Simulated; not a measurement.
# Tc of SnSb (R-3m) from its phonons, part 2 of 2

Each step names its level of theory.

So far, log mean phonon energy ħω_log (meV): step 2 (resistivity: the database cell, unrelaxed) 9.87.

In doubt: the program doubts the meshes or the phonons of the coupling sums (step 3), which bears on λ, Tc and transport values.

## 3. Electron–phonon run: PseudoDojo files

Another set of potentials is tried, at its own relaxed cell, which can differ from that of the runs before.

This step: DFT PBEsol, scalar-relativistic, plane waves, PseudoDojo norm-conserving pseudopotentials.

input.yaml

```yaml
crystal:
  lattice:
    - [2.1511111544, 1.2419446041, 3.5148699369]
    - [-2.1511111544, 1.2419446041, 3.5148699369]
    - [0.0, -2.483889208, 3.5148699369]
  atoms:
    - { symbol: Sn, position: [0.0, 0.0, 0.0] }
    - { symbol: Sb, position: [0.5, 0.5, 0.5] }
kpoints:
  mp_grid: { grid: [6, 6, 6] }
hamiltonian:
  xc: pbesol
  pseudopotentials: { kind: nc, accuracy: standard }
scf:
  occupations: { method: methfessel_paxton, width: 0.2 }
output:
  eigenvalues: true
phonons:
  method: dfpt
  qmesh: [3, 3, 3]
  temperatures: { t_max: 1000, t_step: 50 }
  qpath:
    path:
      - [[0.0, 0.0, 0.0], [0.5, 0.5, 0.5], [0.7501005, 0.2498995, 0.5]]
      - [[0.5, -0.2498995, 0.2498995], [0.5, 0.0, 0.0], [0.0, 0.0, 0.0], [0.37494975, -0.37494975, 0.0]]
      - [[0.62505025, 0.0, 0.37494975], [0.5, 0.0, 0.5], [0.0, 0.0, 0.0]]
    npoints: 10
  electrical_resistivity:
    mesh: [12, 12, 12]
    temperatures: [20.0, 50.0, 80.0, 100.0, 150.0, 200.0, 273.0, 300.0, 400.0, 500.0, 600.0, 800.0]
  superconductivity: { mesh: [12, 12, 12], eliashberg_equations: false }
```

Started as:

```sh
$ dft run input.yaml --threads 4 --pin off --max-ram 10240MiB --backend cpu --events-out ev --progress --plain --runs-dir out
```

Numbers of over 12 decimals in the logs are rounded to 6 here.

The log of the run:

```text
[...]
Crystal: 2 atoms, lattice volume = 56.341 Å³
Basis set: ecut = 1088.45545 eV, 4627 PW (Γ), exchange–correlation on 96×96×96 points (8 copies of the dense FFT grid, shifted against one another)
Bands: 19, of which v1, the nominal top of the filled ones, is band 15 counted from 1 (14 counted from 0)
Symmetry: 12 space group operations
k-points: 32 of 216
[...]
SCF iter   1: F=—  HF=-4610.263618 eV  |F-HF|=—  |Δ(HF+E_count)|=         —  Δρ=1.40e-2  dr2=9.27e-2  ethr=3.10e-3  ⟨swp⟩=5.3  Hψ=2784  notcnv=0
[...]
SCF iter   9: F=-4610.248745 eV  HF=-4610.248745 eV  |F-HF|=9.09e-13  |Δ(HF+E_count)|=  5.46e-12  S|Δr|=    0.00e0  Δρ=1.03e-7  dr2=2.58e-12  ethr=1.00e-12  ⟨swp⟩=7.2  Hψ=3187  notcnv=0
SCF 1 converged in 9 iterations: F = -4610.248745 eV  dr2 = 2.58e-12
[...]
NSCF: frozen V_eff on 32 k-points
[...]
SCF iter   1: F=—  HF=-4610.263618 eV  |F-HF|=—  |Δ(HF+E_count)|=         —  Δρ=1.40e-2  dr2=9.27e-2  ethr=3.10e-3  ⟨swp⟩=5.3  Hψ=2784  notcnv=0
[...]
SCF iter   9: F=-4610.248745 eV  HF=-4610.248745 eV  |F-HF|=2.73e-12  |Δ(HF+E_count)|=  5.46e-12  S|Δr|=    0.00e0  Δρ=1.03e-7  dr2=2.58e-12  ethr=1.00e-12  ⟨swp⟩=3.0  Hψ=1641  notcnv=0
SCF 2 converged in 9 iterations: F = -4610.248745 eV  dr2 = 2.58e-12
[...]
SCF converged after 9 iterations
[...]
Free energy (F): -4610.248745 eV
[...]
Internal energy: -4610.245747 eV  (E = F + TS)
E sigma→0 (E₀):  -4610.247995 eV
Entropy (-TS):   -0.002998 eV (-1.499 meV/atom)
Fermi energy:    10.489948 eV
[...]
--- Band table (eV; the first three rows and the last of 32) ---
  k-point 0: bands = [... 11 lower, 8.3324, 9.8196, 9.8269, 9.8269, 15.2533, 15.2533, 15.2556, 16.0453]
  k-point 1: bands = [... 11 lower, 6.4419, 9.8689, 9.8747, 10.9966, 14.0021, 14.0025, 14.2744, 15.9486]
  k-point 2: bands = [... 11 lower, 4.0129, 10.1106, 10.1148, 11.5917, 12.3758, 12.3772, 12.9775, 17.5283]
  k-point 31: bands = [... 11 lower, 2.4513, 10.4454, 10.4454, 11.5372, 11.5372, 11.8790, 12.2800, 20.0643]
[...]
ASR residual: 1.848e-4 → 0.000e0 eV/Å²; symmetrization residual: 9.614e-7 eV/Å²
  ASR residual per site (eV/Å²): 1.99e-5 1.85e-4
  Γ frequencies (cm⁻¹): 0.00 0.00 0.00 99.81 99.94 99.94
--- Phonons (arbitrary-q DFPT): 6 irreducible q on the 3×3×3 mesh ---
[...]
interpolated dispersion: 73 rows × 6 modes
[...]
--- Electrical resistivity: potentials and phonons of a 3×3×3 supercell ---
[...]
at the Fermi level of each mesh (of a tensor a third of its trace):
[...]
12×12×12                     0.5203              8.5736    0.6809    0.7126          10.152
          6×6×6                     0.5175              7.0853    0.6723    0.7067          10.226
          3×3×3                     0.4461              4.9791    0.6918    0.7645           8.856
  resistivity on the deck's mesh, µΩ·cm:
[...]
20.00     6.5114e-2              no     6.5257e-2     6.5257e-2     6.4828e-2       9.7241e-2         7.0186e-2
     50.00     9.7088e-1              no     9.7220e-1     9.7220e-1     9.6824e-1        1.1230e0         9.6461e-1
     80.00      2.3501e0              no      2.3529e0      2.3529e0      2.3443e0        2.4721e0          2.2686e0
    100.00      3.2433e0              no      3.2473e0      3.2473e0      3.2354e0        3.3485e0          3.1131e0
    150.00      5.3338e0              no      5.3404e0      5.3404e0      5.3206e0        5.4357e0          5.0957e0
    200.00      7.3009e0              no      7.3101e0      7.3101e0      7.2825e0        7.4233e0          6.9637e0
    273.00      1.0051e1              no      1.0064e1      1.0064e1      1.0026e1        1.0218e1          9.5762e0
    300.00      1.1045e1              no      1.1059e1      1.1059e1      1.1017e1        1.1230e1          1.0520e1
    400.00      1.4656e1              no      1.4674e1      1.4674e1      1.4620e1        1.4916e1          1.3947e1
    500.00      1.8200e1              no      1.8222e1      1.8222e1      1.8158e1        1.8539e1          1.7309e1
    600.00      2.1708e1              no      2.1732e1      2.1732e1      2.1659e1        2.2123e1          2.0636e1
    800.00      2.8650e1              no      2.8679e1      2.8679e1      2.8591e1        2.9219e1          2.7220e1
[...]
not converged in the mesh (λ; the resistivity at 20 K by 30.42 %; the resistivity at 50 K by 42.34 %; the resistivity at 80 K by 44.48 %; the resistivity at 100 K by 45.04 %; the resistivity at 150 K by 46.00 %; the resistivity at 200 K by 47.08 %; the resistivity at 273 K by 49.27 %; the resistivity at 300 K by 50.31 %; the resistivity at 400 K by 53.77 %; the resistivity at 500 K by 56.57 %; the resistivity at 60 [...]
  vibrations of 27 cells: unjudged by the run; compare a larger repeat
[...]
--- Superconductivity: potentials and phonons of a 3×3×3 supercell ---
[...]
mesh         λ    ħω_log (meV)  μ* declared at (meV)
       12×12×12    0.6809          10.152               11.513
          6×6×6    0.6723          10.226               11.577
          3×3×3    0.6918           8.856               11.112
  λ by the species' shares of the modes' patterns: Sn 0.3355, Sb 0.3454
[...]
0.08      4.501         4.672             -             -             -             -              -
      0.10      3.825         3.957             -             -             -             -              -
      0.12      3.192         3.293             -             -             -             -              -
      0.13      2.893         2.981             -             -             -             -              -
      0.14      2.607         2.683             -             -             -             -              -
      0.16      2.077         2.132             -             -             -             -              -
      0.20      1.194         1.222             -             -             -             -              -
[...]
vibrations of 27 cells: unjudged by the run; compare a larger repeat
[...]
```

The job ended after 11 min (4 threads of Arm Neoverse V1, shared host; peak memory 3.6 GiB; 45 min of CPU time).

Numbers from this step:

| Property | Result |
| --- | --- |
| volume per atom | 28.17 Å³ |
| zero point energy | 0.03303 eV/cell |
| share of imaginary modes in the plain interpolation between solved wavevectors | 0.0047 |
| highest frequency, solved or plainly interpolated | 128 cm⁻¹ |
| resistivity at 300 K | 11.04 μΩ cm, mean of the axes |
| coupling constant λ | 0.6809 |
| density of states at the Fermi level | 0.5203 states/eV a spin and cell |
| log mean phonon energy ħω_log | 10.15 meV |
| transport coupling constant λ_tr | 0.7127, 0.7127, 0.7124 (xx, yy, zz) |
| Drude plasma energy | 8.569, 8.569, 8.583 eV (xx, yy, zz) |
| resistivity times mean free path | 9.282, 9.282, 9.217 × 10⁻¹⁶ Ω m² (xx, yy, zz) |
| second-moment phonon energy ħω₂ | 11.51 meV |
| coupling λ by branch | 0.0866, 0.099, 0.0995, 0.162, 0.137, 0.0976 (branches by rank of frequency) |

Transition temperatures:

| μ* | McMillan Tc (K) | Allen–Dynes Tc (K) |
| --- | --- | --- |
| 0.08 | 4.5 | 4.67 |
| 0.1 | 3.82 | 3.96 |
| 0.12 | 3.19 | 3.29 |
| 0.13 | 2.89 | 2.98 |
| 0.14 | 2.61 | 2.68 |
| 0.16 | 2.08 | 2.13 |
| 0.2 | 1.19 | 1.22 |

## 4. Resistivity: finite displacements

Finite displacements in a supercell are the other road to force constants and couplings; here with the base functional.

This step: DFT PBEsol, scalar-relativistic, plane waves, PAW.

input.yaml

```yaml
crystal:
  lattice:
    - [2.1517597574, 1.2423190752, 3.5143517369]
    - [-2.1517597574, 1.2423190752, 3.5143517369]
    - [0.0, -2.4846381502, 3.514351737]
  atoms:
    - { symbol: Sn, position: [0.0, 0.0, 0.0] }
    - { symbol: Sb, position: [0.5, 0.5, 0.5] }
kpoints:
  mp_grid: { grid: [6, 6, 6] }
hamiltonian:
  xc: pbesol
scf:
  occupations: { method: methfessel_paxton, width: 0.2 }
output:
  eigenvalues: true
phonons:
  method: fd
  supercell: [2, 2, 2]
  temperatures: { t_max: 1000, t_step: 50 }
  qpath:
    path:
      - [[0.0, 0.0, 0.0], [0.5, 0.50005148, 5.148e-05], [0.62501287, 0.62507722, 0.25006435]]
      - [[0.75003861, 0.37511584, 0.37507723], [0.0, 0.0, 0.0], [0.50002574, 0.50007722, 0.50005148], [0.75002574, 0.50010297, 0.25007723], [0.5, 0.50005148, 5.148e-05]]
    npoints: 10
  electrical_resistivity:
    mesh: [12, 12, 12]
    temperatures: [20.0, 50.0, 80.0, 100.0, 150.0, 200.0, 273.0, 300.0, 400.0, 500.0, 600.0, 800.0]
  superconductivity: { mesh: [12, 12, 12], eliashberg_equations: false }
```

The log of the run:

```text
[...]
Crystal: 16 atoms, lattice volume = 450.934 Å³
Basis set: ecut = 420 eV, 8801 PW (Γ), exchange–correlation on 120×120×120 points (8 copies of the dense FFT grid, shifted against one another)
Bands: 152, of which v1, the nominal top of the filled ones, is band 116 counted from 1 (115 counted from 0)
Symmetry: 96 space group operations
k-points: 6 of 27
[...]
SCF iter   1: F=—  HF=-98863.305383 eV  |F-HF|=—  |Δ(HF+E_count)|=         —  Δρ=2.93e-9  dr2=4.97e-14  ethr=1.00e-12  ⟨swp⟩=3.0  Hψ=2267  notcnv=0  defer=23
[...]
SCF iter   2: F=-98863.305383 eV  HF=-98863.305383 eV  |F-HF|=0.00e0  |Δ(HF+E_count)|=    0.00e0  S|Δr|=    0.00e0  Δρ=1.28e-9  dr2=8.09e-15  ethr=1.00e-12  ⟨swp⟩=9.0  Hψ=2429  notcnv=0
SCF 1 converged in 2 iterations: F = -98863.305383 eV  dr2 = 8.09e-15
[...]
Symmetry: 2 space group operations
k-points: 10 of 27 (time reversal used)
iter 1 solved again at ethr=7.57e-10 eV; its pass at ethr=3.10e-3 eV (dr2=1.76e-6 eV) is discarded
[...]
SCF iter   7: F=-98863.305371 eV  HF=-98863.305371 eV  |F-HF|=2.91e-11  |Δ(HF+E_count)|=  2.91e-11  S|Δr|=    0.00e0  Δρ=1.52e-8  dr2=1.52e-12  ethr=1.00e-12  ⟨swp⟩=5.0  Hψ=6083  notcnv=0
SCF 2 converged in 7 iterations: F = -98863.305371 eV  dr2 = 1.52e-12
[...]
SCF iter   7: F=-98863.305371 eV  HF=-98863.305371 eV  |F-HF|=0.00e0  |Δ(HF+E_count)|=  2.91e-11  S|Δr|=    0.00e0  Δρ=1.60e-8  dr2=1.73e-12  ethr=1.00e-12  ⟨swp⟩=6.0  Hψ=5829  notcnv=0
SCF 3 converged in 7 iterations: F = -98863.305371 eV  dr2 = 1.73e-12
[...]
Crystal: 2 atoms, lattice volume = 56.367 Å³
Basis set: ecut = 420 eV, 1067 PW (Γ), exchange–correlation on 60×60×60 points (8 copies of the dense FFT grid, shifted against one another)
Bands: 19, of which v1, the nominal top of the filled ones, is band 15 counted from 1 (14 counted from 0)
Symmetry: 12 space group operations
k-points: 32 of 216
[...]
SCF iter   1: F=—  HF=-12357.916919 eV  |F-HF|=—  |Δ(HF+E_count)|=         —  Δρ=2.55e-3  dr2=3.90e-3  ethr=1.77e-3  ⟨swp⟩=6.1  Hψ=3006  notcnv=0
[...]
SCF iter   9: F=-12357.913173 eV  HF=-12357.913173 eV  |F-HF|=3.64e-12  |Δ(HF+E_count)|=  2.62e-10  S|Δr|=    0.00e0  Δρ=8.90e-8  dr2=3.18e-12  ethr=1.00e-12  ⟨swp⟩=1.0  Hψ=1803  notcnv=0
SCF 4 converged in 9 iterations: F = -12357.913173 eV  dr2 = 3.18e-12
[...]
SCF converged after 2 iterations
[...]
Free energy (F): -98863.305383 eV
[...]
Internal energy: -98863.281187 eV  (E = F + TS)
E sigma→0 (E₀):  -98863.299334 eV
Entropy (-TS):   -0.024196 eV (-1.512 meV/atom)
Fermi energy:    10.100347 eV
[...]
--- Band table (eV; the first three rows and the last of 6) ---
  k-point 0: bands = [... 112 lower, 10.0525, 10.0525, 10.0531, 10.0531, 11.1419, 11.1419, 11.1419, 11.1427, ... 32 higher]
  k-point 1: bands = [... 112 lower, 9.4831, 9.5413, 9.5413, 9.5424, 9.7226, 9.7237, 10.6091, 11.2047, ... 32 higher]
  k-point 2: bands = [... 112 lower, 9.6433, 9.6433, 9.6433, 10.4631, 10.4631, 10.4641, 10.4644, 11.1420, ... 32 higher]
  k-point 5: bands = [... 112 lower, 9.4341, 9.4348, 10.0506, 10.0506, 10.3182, 11.0897, 11.0897, 11.7592, ... 32 higher]
--- Phonons: 2 displaced members + reference (amplitude 0.0025 Å, Σ member SCF iterations 14) ---
  symmetry images taken by strict's conditions (phonons.symmetry_images: auto; settled by the scattering of the electrons by the phonons, which is asked for)
  ASR residual: 2.502e-5 → 0.000e0 eV/Å²; symmetrization residual: 5.222e-6 eV/Å²
  largest component of a force at the reference: 2.7e-28 eV/Å
  ASR residual per site (eV/Å²): 2.48e-5 2.50e-5
  Γ frequencies (cm⁻¹): 0.00 0.00 0.00 99.10 99.13 99.13
[...]
zero-point energy: 0.033585 eV/cell   skipped modes (ω ≤ 0): 3   left out of the sums: 8.57e-5 of the cell's modes: C_V's classical limit lies that fraction below 3 k_B per atom; for a crystal, a wire or a layer, F and S can be off by more, and a phonons.interpolated_qmesh denser along its periods is the remedy for the sampling
--- Electrical resistivity: potentials and phonons of a 2×2×2 supercell ---
[...]
at the Fermi level of each mesh (of a tensor a third of its trace):
[...]
12×12×12                     0.5199              8.5723    0.6806    0.7129          10.403
          6×6×6                     0.5174              7.0842    0.6726    0.7096          10.562
          3×3×3                     0.4463              4.9764    0.6765    0.7519           9.501
  resistivity on the deck's mesh, µΩ·cm:
[...]
20.00     5.7825e-2              no     5.7925e-2     5.7925e-2     5.7624e-2       8.8094e-2         6.3787e-2
     50.00     9.5200e-1              no     9.5293e-1     9.5293e-1     9.5015e-1        1.1063e0         9.4897e-1
     80.00      2.3374e0              no      2.3394e0      2.3394e0      2.3334e0        2.4592e0          2.2579e0
    100.00      3.2353e0              no      3.2381e0      3.2381e0      3.2299e0        3.3384e0          3.1060e0
    150.00      5.3344e0              no      5.3390e0      5.3390e0      5.3252e0        5.4308e0          5.0952e0
    200.00      7.3075e0              no      7.3140e0      7.3140e0      7.2945e0        7.4223e0          6.9672e0
    273.00      1.0064e1              no      1.0073e1      1.0073e1      1.0046e1        1.0221e1          9.5837e0
    300.00      1.1059e1              no      1.1069e1      1.1069e1      1.1040e1        1.1234e1          1.0528e1
    400.00      1.4677e1              no      1.4690e1      1.4690e1      1.4651e1        1.4925e1          1.3958e1
    500.00      1.8227e1              no      1.8242e1      1.8242e1      1.8197e1        1.8551e1          1.7322e1
    600.00      2.1733e1              no      2.1750e1      2.1750e1      2.1700e1        2.2139e1          2.0644e1
    800.00      2.8679e1              no      2.8699e1      2.8699e1      2.8640e1        2.9242e1          2.7222e1
[...]
vibrations of 8 cells: unjudged by the run; compare a larger repeat
[...]
--- Superconductivity: potentials and phonons of a 2×2×2 supercell ---
[...]
mesh         λ    ħω_log (meV)  μ* declared at (meV)
       12×12×12    0.6806          10.403               11.654
          6×6×6    0.6726          10.562               11.720
          3×3×3    0.6765           9.501               11.422
  λ by the species' shares of the modes' patterns: Sn 0.3343, Sb 0.3463
[...]
0.08      4.607         4.780             -             -             -             -              -
      0.10      3.915         4.048             -             -             -             -              -
      0.12      3.266         3.368             -             -             -             -              -
      0.13      2.961         3.049             -             -             -             -              -
      0.14      2.668         2.744             -             -             -             -              -
      0.16      2.124         2.181             -             -             -             -              -
      0.20      1.221         1.249             -             -             -             -              -
[...]
vibrations of 8 cells: unjudged by the run; compare a larger repeat
[...]
```

Run time: 2.9 min. Hardware: 4 threads; peak memory 2 GiB.

This step gave:

- volume per atom: 28.18 Å³
- zero point energy: 0.03359 eV/cell
- share of imaginary modes in the plain interpolation between solved wavevectors: 0
- highest frequency, solved or plainly interpolated: 130.4 cm⁻¹
- Debye temperature (second moment): 173 K
- resistivity at 300 K: 11.06 μΩ cm
- coupling constant λ: 0.6806
- density of states at the Fermi level: 0.5199 states/eV a spin and cell
- log mean phonon energy ħω_log: 10.4 meV
- transport coupling constant λ_tr: 0.7129, 0.7129, 0.713 (xx, yy, zz)
- Drude plasma energy: 8.569, 8.569, 8.58 eV (xx, yy, zz)
- resistivity times mean free path: 9.285, 9.285, 9.23 × 10⁻¹⁶ Ω m² (xx, yy, zz)
- second-moment phonon energy ħω₂: 11.65 meV
- coupling λ by branch: 0.081, 0.0935, 0.0925, 0.164, 0.144, 0.106 (branches by rank of frequency)

Transition temperatures:

| μ* | McMillan Tc (K) | Allen–Dynes Tc (K) |
| --- | --- | --- |
| 0.08 | 4.61 | 4.78 |
| 0.1 | 3.91 | 4.05 |
| 0.12 | 3.27 | 3.37 |
| 0.13 | 2.96 | 3.05 |
| 0.14 | 2.67 | 2.74 |
| 0.16 | 2.12 | 2.18 |
| 0.2 | 1.22 | 1.25 |

The Eliashberg function α²F has structure finer than the step of the table below, so its rows give means over 0.5 meV, whole bins alone (the curve runs from 0.063 to 16.1 meV). Peaks (meV: height): α²F 13.48: 1.17, 14.62: 1.36; α²F tr 13.48: 1.35, 14.62: 1.61.

Eliashberg function α²F against phonon energy; means over each step:

| phonon energy (meV) | α²F | α²F tr |
| --- | --- | --- |
| 0.5 | 5.4e-6 | 0 |
| 1.0 | 1.7e-4 | 7.8e-5 |
| 1.5 | 7.2e-4 | 3.6e-4 |
| 2.0 | 0.00327 | 0.00175 |
| 2.5 | 0.00625 | 0.00354 |
| 3.0 | 0.00773 | 0.00467 |
| 3.5 | 0.0160 | 0.0109 |
| 4.0 | 0.0482 | 0.0374 |
| 4.5 | 0.0652 | 0.0514 |
| 5.0 | 0.0893 | 0.0734 |
| 5.5 | 0.121 | 0.107 |
| 6.0 | 0.108 | 0.0933 |
| 6.5 | 0.105 | 0.0897 |
| 7.0 | 0.106 | 0.0893 |
| 7.5 | 0.103 | 0.0877 |
| 8.0 | 0.101 | 0.0864 |
| 8.5 | 0.0997 | 0.0862 |
| 9.0 | 0.0996 | 0.0875 |
| 9.5 | 0.101 | 0.0904 |
| 10.0 | 0.179 | 0.164 |
| 10.5 | 0.296 | 0.292 |
| 11.0 | 0.333 | 0.343 |
| 11.5 | 0.396 | 0.431 |
| 12.0 | 0.470 | 0.531 |
| 12.5 | 0.578 | 0.670 |
| 13.0 | 0.642 | 0.765 |
| 13.5 | 0.974 | 1.12 |
| 14.0 | 0.650 | 0.720 |
| 14.5 | 1.04 | 1.22 |
| 15.0 | 0.648 | 0.804 |
| 15.5 | 0.185 | 0.208 |

The Eliashberg function α²F has structure finer than the step of the table below, so its rows give means over 0.5 meV, whole bins alone (the curve runs from 0.063 to 16.1 meV). Peaks (meV: height): α²F 13.48: 1.17, 14.62: 1.36; Sn 13.48: 0.513, 14.62: 0.6; Sb 13.48: 0.659, 14.62: 0.759.

Eliashberg function α²F against phonon energy; means over each step:

| phonon energy (meV) | α²F | Sn | Sb |
| --- | --- | --- | --- |
| 0.5 | 5.4e-6 | 0 | 0 |
| 1.0 | 1.7e-4 | 5.2e-5 | 7.8e-5 |
| 1.5 | 7.2e-4 | 3.4e-4 | 3.6e-4 |
| 2.0 | 0.00327 | 0.00157 | 0.00170 |
| 2.5 | 0.00625 | 0.00298 | 0.00325 |
| 3.0 | 0.00773 | 0.00370 | 0.00404 |
| 3.5 | 0.0160 | 0.00808 | 0.00791 |
| 4.0 | 0.0482 | 0.0263 | 0.0218 |
| 4.5 | 0.0652 | 0.0361 | 0.0291 |
| 5.0 | 0.0893 | 0.0508 | 0.0386 |
| 5.5 | 0.121 | 0.0705 | 0.0509 |
| 6.0 | 0.108 | 0.0617 | 0.0458 |
| 6.5 | 0.105 | 0.0598 | 0.0453 |
| 7.0 | 0.106 | 0.0598 | 0.0457 |
| 7.5 | 0.103 | 0.0585 | 0.0450 |
| 8.0 | 0.101 | 0.0570 | 0.0440 |
| 8.5 | 0.0997 | 0.0561 | 0.0437 |
| 9.0 | 0.0996 | 0.0557 | 0.0439 |
| 9.5 | 0.101 | 0.0560 | 0.0448 |
| 10.0 | 0.179 | 0.0971 | 0.0817 |
| 10.5 | 0.296 | 0.158 | 0.138 |
| 11.0 | 0.333 | 0.173 | 0.161 |
| 11.5 | 0.396 | 0.199 | 0.197 |
| 12.0 | 0.470 | 0.224 | 0.246 |
| 12.5 | 0.578 | 0.251 | 0.328 |
| 13.0 | 0.642 | 0.288 | 0.355 |
| 13.5 | 0.974 | 0.434 | 0.540 |
| 14.0 | 0.650 | 0.287 | 0.362 |
| 14.5 | 1.04 | 0.460 | 0.584 |
| 15.0 | 0.648 | 0.288 | 0.360 |
| 15.5 | 0.185 | 0.0923 | 0.0929 |

## 5. Summary of results

* meshes: supercell 2×2×2, k 6×6×6, scattering 12×12×12
* coupling constant λ: 0.681
* log mean phonon energy ħω_log: 10.4 meV
* Allen–Dynes Tc at μ* = 0.1: 4.05 K
* Allen–Dynes Tc at μ* = 0.13: 3.05 K

In words: In the last run (PBEsol, finite displacements, supercell 2×2×2, k 6×6×6, scattering 12×12×12), with λ = 0.68 and ħω_log = 10.4 meV, Tc at μ* = 0.13 is 3.0 K by McMillan's formula and 3.0 K by Allen and Dynes's. Raising μ* from 0.10 to 0.16 lowers the Allen–Dynes value from 4.0 to 2.2 K. By the run's own test λ is not converged in the fine mesh: it moves by 1 % between the two finest, and by up to 3 % in the other runs. The run's transport test calls it not converged in the mesh; ρ(300 K) moves by 51 % in the component that moves most. In 2 of the runs shown the interpolated phonons dip below zero somewhere, which the program warns of. These meshes are coarse. Over the runs, λ takes the values 0.725, 0.681 and 0.681, in the order shown. μ* is a typed number, phonons are harmonic, and spin fluctuations are left out; at μ* = 0.13 McMillan's formula turns 1 % in λ into about 3.0 % in Tc.

[Logs are printed without paths, hosts, clocks, repeated set-up lines and the standing remarks that a program may print on its own settings, such as how far it seeks lower states.]

[Hosts, paths, dates, database ids (printed as entryN), source tags and the programs' standing remarks are cut or masked in the printed files.]
